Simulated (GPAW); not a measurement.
# Cost against accuracy in the optics of MoSe2

Aim: to see which settings the spectrum of MoSe2 depends on, and what each costs. The cell comes from an older database entry, whose edges can differ from later determinations, mostly by under a per cent.

Program: GPAW 26.7.0. Level of theory: DFT, PBE, plane-wave PAW (GPAW data sets), scalar-relativistic, RPA, optical limit. Results are calculated unless marked as measured.

The database entry behind the starting cell has ideal inner coordinates that were not refined, so it need not match the best structure at ambient conditions.

### Step 1. Set-up

The structure is hexagonal, space group P6_3/mmc (No. 194). Conventional cell: a = 3.288 Å, b = 3.288 Å, c = 12.900 Å, α = 90.00°, β = 90.00°, γ = 120.00°. Nearest to Mo lie 6 Se at 2.49 Å. Se has 3 Mo at 2.49 Å nearest. Farther neighbours and most contacts between anions are not listed.

As a file:

```
Mo Se
1.0
     3.28800    0.00000    0.00000
    -1.64400    2.84749    0.00000
     0.00000    0.00000   12.90000
Mo Se
2 4
Cartesian
  1.6440 0.9492 9.6750
  0.0000 1.8983 3.2250
  1.6440 0.9492 4.8375
  0.0000 1.8983 11.2875
  1.6440 0.9492 1.6125
  0.0000 1.8983 8.0625
```

### Step 2. Dielectric function, RPA

Local fields let the induced charge screen the field inside the cell, which as a rule lowers ε, most along directions where the density is uneven.

df.py

```python
from gpaw.response.df import DielectricFunction

df = DielectricFunction('full.gpw', frequencies={'type': 'nonlinear', 'domega0': 0.03, 'omega2': 8},
                        ecut=70,
                        eta=0.12,
                        nbands=90,
                        txt='df.txt')
for direction in ['x', 'z']:
    df.get_dielectric_function(xc='RPA', direction=direction, filename=f'df_{direction}.csv')
```

The run is started by

```
> OMP_NUM_THREADS=1 python df.py
```

Numbers of over 12 decimals in the logs are rounded to 6 here.

What it wrote:

```text
Using integrator: PointIntegrator
NonLinearFrequencyDescriptor(from 0.000 to 92.916 eV, 534 points)
Nonperiodic BCs:  [False False False]
Using integrator: PointIntegrator
NonLinearFrequencyDescriptor(from 0.000 to 92.916 eV, 534 points)
Nonperiodic BCs:  [False False False]

Calculating chi0 body with:
    Ground state adapter containing:
    Number of spins: 1
    Number of kpoints: 432
    Number of irreducible kpoints: 50
    Number of completely occupied states: 26
    Number of partially occupied states: 26

    Linear response parametrization:
    q_c: [0.0, 0.0, 0.0]
[...]
Calculating chi0 optical extensions with:
    Ground state adapter containing:
    Number of spins: 1
    Number of kpoints: 432
    Number of irreducible kpoints: 50
    Number of completely occupied states: 26
    Number of partially occupied states: 26

    Linear response parametrization:
    Number of frequency points: 534
    Planewave cutoff: 70.0
    Number of bands: 90
    Number of planewaves: 149
    Broadening (eta): 0.12
Integrating chi0 head and wings.

Symmetries of q_c:
    Direct symmetries (Uq -> q): 12
    Indirect symmetries (TUq -> q): 0
In total 12 allowed symmetries.

50 groups of equivalent kpoints. 88.425926% reduction.

Integral kind: spectral function wings
```

It took 2.7 min on 1 thread of Arm Neoverse N1, shared host; peak memory 0.82 GiB.

Numbers from this step:

- electronic dielectric constant ε∞, mean over x, y and z (by symmetry where fewer were run): 12.08
- main peak of Im epsilon, first axis: 2.800 eV

Values under the direct gap are tails of Lorentzian lines. Im ε against photon energy; read off at these points:

```csv
photon energy (eV),E ∥ x,E ∥ z
0.000,0,0
0.250,0.0952,0.0207
0.500,0.206,0.0436
0.750,0.360,0.0713
1.000,0.639,0.109
1.250,1.55,0.165
1.500,3.48,0.267
1.750,5.52,0.505
2.000,7.25,1.34
2.250,11.4,4.25
2.500,18.4,6.89
2.750,22.6,4.56
2.819,22.8,4.75
3.000,20.5,4.61
3.250,18.7,3.31
3.500,15.5,3.60
3.750,15.9,3.69
4.000,13.2,3.13
4.250,13.5,2.98
4.500,12.8,2.33
4.750,10.2,2.64
5.000,9.95,2.62
5.250,8.79,2.84
5.500,7.67,2.50
5.750,7.14,2.94
6.000,7.06,3.14
6.250,7.06,2.97
6.500,5.45,3.28
6.750,4.78,3.37
7.000,3.67,4.05
7.250,3.83,5.29
7.500,3.15,5.46
7.750,2.51,4.38
8.000,2.17,3.78
8.250,2.19,3.72
8.500,2.60,4.27
8.750,2.82,5.90
9.000,3.01,6.71
9.250,3.54,6.89
9.500,3.99,7.53
9.750,4.25,6.33
10.000,4.48,5.97
10.096,4.57,5.68
10.250,3.91,5.59
10.500,3.92,5.62
10.750,4.24,5.59
11.000,4.04,5.13
11.250,2.93,5.19
11.500,2.95,4.51
11.750,2.68,3.90
12.000,2.48,3.46
12.250,2.10,3.33
12.500,1.95,2.74
12.750,2.43,2.49
13.000,2.21,2.12
13.250,1.81,1.77
13.500,1.53,1.65
13.750,1.53,1.79
```

The Im ε (E ∥ x) has its highest peak at 2.82 eV. 

### Step 3. ALDA kernel with scissors of 2 eV

ALDA on top of RPA lets exchange and correlation respond too.

This step: DFT, PBE, plane-wave PAW (GPAW data sets), scalar-relativistic, linear-response TDDFT with the ALDA kernel, optical limit (GPAW 26.7.0).

Edit df.py of step 2 so:

```diff
@@ -6,4 +6,5 @@
                         nbands=90,
+                        eshift=2,
                         txt='df.txt')
 for direction in ['x', 'z']:
-    df.get_dielectric_function(xc='RPA', direction=direction, filename=f'df_{direction}.csv')
+    df.get_dielectric_function(xc='ALDA', direction=direction, filename=f'df_{direction}.csv')
```

The run is started by

```
> OMP_NUM_THREADS=1 python df.py
```

What it wrote:

```text
Using integrator: PointIntegrator
NonLinearFrequencyDescriptor(from 0.000 to 92.916 eV, 534 points)
Nonperiodic BCs:  [False False False]
Using integrator: PointIntegrator
NonLinearFrequencyDescriptor(from 0.000 to 92.916 eV, 534 points)
Nonperiodic BCs:  [False False False]

Calculating chi0 body with:
    Ground state adapter containing:
    Number of spins: 1
    Number of kpoints: 432
    Number of irreducible kpoints: 50
    Number of completely occupied states: 26
    Number of partially occupied states: 26

    Linear response parametrization:
    q_c: [0.0, 0.0, 0.0]
[...]
Calculating chi0 optical extensions with:
    Ground state adapter containing:
    Number of spins: 1
    Number of kpoints: 432
    Number of irreducible kpoints: 50
    Number of completely occupied states: 26
    Number of partially occupied states: 26

    Linear response parametrization:
    Number of frequency points: 534
    Planewave cutoff: 70.0
    Number of bands: 90
    Number of planewaves: 149
    Broadening (eta): 0.12
Integrating chi0 head and wings.

Symmetries of q_c:
    Direct symmetries (Uq -> q): 12
    Indirect symmetries (TUq -> q): 0
In total 12 allowed symmetries.

50 groups of equivalent kpoints. 88.425926% reduction.

Integral kind: spectral function wings
```

Wall time 3.5 min (1 thread); peak memory 1.8 GiB.

Read-outs, printed or worked out from the files:

```
electronic dielectric constant ε∞, mean over x, y and z (by symmetry where fewer were run) : 8.532
main peak of Im epsilon, first axis                                                        : 4.774 eV
```

The runs together, line E ∥ x. Table of Im ε, E ∥ x by photon energy; read off at these points:

```csv
photon energy (eV),base run,ALDA kernel with scissors of 2 eV
0.00,0,0
0.50,0.206,0.0369
1.00,0.639,0.0789
1.50,3.48,0.134
2.00,7.25,0.216
2.50,18.4,0.368
2.82,22.8,0.569
3.00,20.5,0.797
3.50,15.5,3.87
4.00,13.2,8.06
4.50,12.8,19.7
4.79,10.0,23.8
5.00,9.95,20.5
5.50,7.67,15.3
6.00,7.06,13.5
6.50,5.45,13.3
7.00,3.67,10.4
7.50,3.15,7.96
8.00,2.17,7.24
8.50,2.60,5.27
9.00,3.01,3.67
9.50,3.99,3.05
10.00,4.48,2.16
10.10,4.56,2.30
10.50,3.92,2.68
11.00,4.04,3.20
11.50,2.95,4.26
12.00,2.48,4.72
12.50,1.95,4.11
13.00,2.21,4.16
13.50,1.53,3.04
```

ε∞ goes from 12.1 to 8.53 and the main peak goes from 2.80 to 4.77 eV, at 1.3 times the base run's time. Kernel and scissors change together here, so their effects are mixed.

### Step 4. Outcome

| Property | Result |
| --- | --- |
| electronic dielectric constant ε∞, mean over x, y and z (by symmetry where fewer were run) (RPA) | 12.1 |
| main peak of Im epsilon, first axis | 2.80 eV |

ε∞ moves in “ALDA kernel with scissors of 2 eV” (-29 %). Local fields change the static value along x from 15.75 to 14.82 (-6 %). In the base spectrum excitons and phonon-assisted transitions are missing; PBE gaps are as a rule too small, which pulls the onset down and ε∞ up. The sum runs over mesh points, so small or evenly spaced maxima can still be ripples of the mesh. In this version of GPAW the matrix elements of the optical limit are incomplete, which can lower ε − 1 by up to a tenth where first-row anions or d states rule, and shift it by more in d metals.

[Machine, clock and banner lines and Python warnings are left out of the logs.]

[Logs are printed without paths, hosts, clocks, repeated set-up lines and the standing remarks that a program may print on its own settings, such as how far it seeks lower states.]

[Hosts, paths, dates, database ids (printed as entryN), source tags and the programs' standing remarks are cut or masked in the printed files.]
